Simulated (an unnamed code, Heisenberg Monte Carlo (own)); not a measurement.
# CaMn2Bi2: the spin model worked by hand

Task: from a short table of exchange couplings for CaMn2Bi2, derive the molecular field and what follows from it.

Method: PBEsol; plane-wave spin-polarised DFT, collinear, default PAW files, exchange couplings from one run's states, in the unnamed code.

The experiments to compare with:

For CaMn2Bi2, trigonal La2O3-type (flux-grown crystal), “Pressure-Induced Large Volume Collapse, Plane-to-Chain, Insulator to Metal Transition in CaMn2Bi2” (2019, arxiv:1907.07203) gives, by resistivity kink: ordering temperature (Neel temperature, low-pressure phase) about 150 K [from resistivity kink in the low-pressure phase; TN rises with pressure].

In doubt: warnings of the run leave room for a lower electronic state (unnamed code), so energies may not be the lowest and differences between runs may mislead; couplings from runs with rigid moments are approximate, which bears on exchange couplings and what follows from them.

## 1. The structure

Symmetry: P-3m1, No. 164, trigonal system. The conventional cell has a = 4.626 Å, b = 4.626 Å, c = 7.729 Å, α = 90.00°, β = 90.00°, γ = 120.00°. Nearest to Ca lie 6 Bi at 3.29 Å. Nearest to Mn lie 4 Bi at 2.86 to 2.87 Å. Bi has 4 Mn at 2.86 to 2.87 Å and 3 Ca at 3.29 Å nearest. Farther neighbours are not listed.

## 2. The couplings

input.yaml reads:

```yaml
crystal:
  lattice:
    - [4.6263818529, 0.0, 0.0]
    - [-2.3131909265, 4.0065642123, 0.0]
    - [0.0, 0.0, 7.728792]
  atoms:
    - { symbol: Ca, position: [0.0, 0.0, 0.0] }
    - { symbol: Mn, position: [0.66666667, 0.33333333, 0.620735], spin: 4.1 }
    - { symbol: Mn, position: [0.33333333, 0.66666667, 0.379265], spin: -4.1 }
    - { symbol: Bi, position: [0.66666667, 0.33333333, 0.248809] }
    - { symbol: Bi, position: [0.33333333, 0.66666667, 0.751191] }
magnetization:
  spin_polarized: true
kpoints:
  mp_grid: { grid: [12, 12, 6] }
  band_path:
    path:
      - [0.0, 0.0, 0.0]
      - [0.5, 0.0, 0.0]
      - [0.3333333333, 0.3333333333, 0.0]
      - [0.0, 0.0, 0.0]
      - [0.0, 0.0, 0.5]
      - [0.5, 0.0, 0.5]
      - [0.3333333333, 0.3333333333, 0.5]
    npoints: 11
hamiltonian:
  xc: pbesol
scf:
  occupations: { method: fermi_dirac, width: 0.15 }
  lower_state_search: "off"
output:
  write_bands: true
  eigenstates:
    nscf_kmesh: { grid: [12, 12, 6] }
    top_band: c52
    exchange_couplings: { magnetic: [{ species: Mn }] }
checkpoint:
  read: ground.run
```

Started as:

```console
$ dft run input.yaml --threads 4 --pin off --max-ram 15360MiB --backend cpu --events-out ev --progress --plain --runs-dir out
```

Numbers of over 12 decimals in the logs are rounded to 6 here.

The program printed:

```text
[...]
k-point 0 ↑: bands = [... 31 lower, 7.6683, 8.6568, 9.2470, 9.2470, 9.7657, 9.8604, 9.8604, 10.4352, ... 9 higher]
  k-point 1 ↑: bands = [... 31 lower, 7.6976, 8.2555, 9.1924, 9.1924, 9.8938, 9.8938, 9.8985, 10.6041, ... 9 higher]
  k-point 2 ↑: bands = [... 31 lower, 7.7604, 7.7604, 9.0858, 9.0858, 9.9624, 9.9624, 10.0700, 10.7193, ... 9 higher]
  k-point 99 ↓: bands = [... 31 lower, 6.5241, 6.8535, 7.8069, 7.8436, 9.6201, 9.6421, 9.9570, 10.1345, ... 9 higher]
[key lines of the parts left out:]
SCF converged after 3 iterations
Magnetization: -0.0000 μB (35.0000 up, 35.0000 down)
Free energy (F): -34015.037755 eV
Fermi energy:    9.071815 eV
```

It took 25 min on 4 threads of Arm Neoverse V2, shared host; peak memory 4.7 GiB.

This run about the antiferromagnetic state, at constrained moments, gave the couplings below. The convention is E = −Σ J_ij e_i·e_j over ordered pairs of unit vectors, so every pair counts twice and J > 0 favours parallel moments. The Mn atoms that carry the moments see the same couplings, so one of them stands for all; s is +1 for neighbours whose moment is parallel in this state and −1 for opposed ones.

| distance (Å) | neighbours z | s | J (meV) |
| --- | --- | --- | --- |
| 3.26 | 3 | -1 | -27.7 |
| 4.63 | 6 | +1 | -4.8 |
| 5.66 | 3 | -1 | -0.709 |
| 6.44 | 3 | -1 | -0.29 |
| 7.31 | 6 | -1 | 0.708 |
| 7.73 | 2 | +1 | -0.428 |
| 7.93 | 3 | -1 | -1.28 |
| 8.01 | 6 | +1 | 0.37 |
| 9.01 | 12 | +1 | -0.145 |
| 9.18 | 6 | -1 | -0.135 |
| 9.25 | 6 | +1 | 0.261 |

Shells beyond 9.25 Å are left out: from this cut on the running sum stays, over the next shells, within 2.5 % of the sum out to 11.8 Å, so closeness to the program's value is partly built in; the exercise shows the formula.

## 3. The molecular field

Replace the neighbours of one spin by their thermal mean, ⟨e_j⟩ = s_j m ẑ. Since each pair enters the energy twice, the spin feels E = −h e_z with h = 2 J₀ m and J₀ = Σ z s J. A classical unit vector in this field has m = L(h/k_BT), and the Langevin function starts as L(x) ≈ x/3. A solution with m ≠ 0 first appears where 2 J₀/(3 k_BT) = 1.

| distance (Å) | z × s × J | term (meV) | running J₀ (meV) | 2 J₀/3k_B (K) |
| --- | --- | --- | --- | --- |
| 3.26 | 3 × (-1) × (-27.7) | 83.1 | 83.1 | 643 |
| 4.63 | 6 × (+1) × (-4.8) | -28.8 | 54.3 | 420 |
| 5.66 | 3 × (-1) × (-0.709) | 2.13 | 56.4 | 437 |
| 6.44 | 3 × (-1) × (-0.29) | 0.870 | 57.3 | 443 |
| 7.31 | 6 × (-1) × (0.708) | -4.25 | 53.0 | 410 |
| 7.73 | 2 × (+1) × (-0.428) | -0.856 | 52.2 | 404 |
| 7.93 | 3 × (-1) × (-1.28) | 3.84 | 56.0 | 434 |
| 8.01 | 6 × (+1) × (0.37) | 2.22 | 58.3 | 451 |
| 9.01 | 12 × (+1) × (-0.145) | -1.74 | 56.5 | 437 |
| 9.18 | 6 × (-1) × (-0.135) | 0.81 | 57.3 | 443 |
| 9.25 | 6 × (+1) × (0.261) | 1.57 | 58.9 | 456 |

With k_B = 0.08617 meV/K: T = 2 × 58.89 / (3 × 0.08617) = 456 K. The program, summing all shells, gives 459 K.

## 4. A check against total energies

The energy of a collinear order is −Σ z s J a spin, with the signs s of that order. Summed by program over every pair out to 11.8 Å, against the free energies of self-consistent runs at a smearing of 0.15 eV (meV a magnetic atom, above «antiferro +−»; q in fractions of the reciprocal vectors of the smallest cell):

| typed order | from the couplings | self-consistent | largest moment (μB) |
| --- | --- | --- | --- |
| antiferro q=(0,0,1/2) +−−+ | 6.50 | 6.49 | 4.08 |
| antiferro q=(0,1/2,0) +−−+ | 27.7 | 35.9 | 4.07 |
| antiferro q=(0,1/2,0) +−+− | 69.8 | 89.1 | 4.07 |
| antiferro q=(0,0,1/2) +−+− | 156 | 183 | 4.08 |
| ferro ++ | 172 | 193 | 4.09 |

## 5. Results

```json
{
 "J₀ from the table": "58.9 meV",
 "mean-field temperature by hand": "456 K",
 "mean-field temperature of the program": "459 K"
}
```

What this shows: The table gives J₀ = 58.9 meV and a mean-field temperature of 456 K, 0.77 % from the program's value. Summed by distance, the neighbours at 3.26 Å support the order most, with 83.1 meV. The negative terms, 4 of 11, work against the order and lower J₀ by 35.6 meV together. The couplings miss the energies of the other orders by up to 23 %; leaving out the last 1 Å of pairs moves the sums by up to 2.18 meV. Fluctuations lower the estimate: 127 K by Tyablikov, 131 K by Monte Carlo (own code), smoothed heat-capacity peak and 148 K by its susceptibility peak, against 459 K in mean field.

To bear in mind: The temperatures are classical; quantum spins would order higher, so which level comes nearest to experiment can rest on a cancellation. On simple test lattices, Monte Carlo cells of this size put the heat-capacity peak about 5 % under the transition. In sibling runs with other settings (the functional and the kind of rotation; 1 of 3 at rigid moments) the mean-field temperature, where this order stays the lowest by its couplings, runs from 416 to 492 K. This exercise is set only for crystals whose listed pairs give the program's mean-field value within 4 %, so that agreement is no test of the method. Temperatures are for classical spins of fixed length. The cell is a computed entry of a database, at its computed volume; whether it is the phase that this substance takes at low temperature was not checked, so the results belong to this structure alone. The program's own search for lower states was off in the run that this rests on.

Calculation against experiment:

```
                quantity  measured  mean field, by hand      Tyablikov  Monte Carlo (own code), smoothed heat-capacity peak  its susceptibility peak
ordering temperature (K)       150       456 (+203.7 %)  127 (-15.6 %)                                        131 (-12.4 %)             148 (-1.2 %)
```

Measured values from arxiv:1907.07203 (2019).

Verdict: For the ordering temperature, of the levels listed nearest comes its susceptibility peak (-1.2 %) and farthest mean field, by hand (+203.7 %). No cell relaxation is part of this session.

[Logs and program files are shortened in this print: banners, set-up blocks, solver, clock and traceback lines can be left out without a mark of their own.]

[Logs are printed without paths, hosts, clocks, repeated set-up lines and the standing remarks that a program may print on its own settings, such as how far it seeks lower states.]

[Hosts, paths, dates, database ids (printed as entryN), source tags and the programs' standing remarks are cut or masked in the printed files.]

[Where a cell is said to come from a database of computed structures, the database is the Materials Project.]
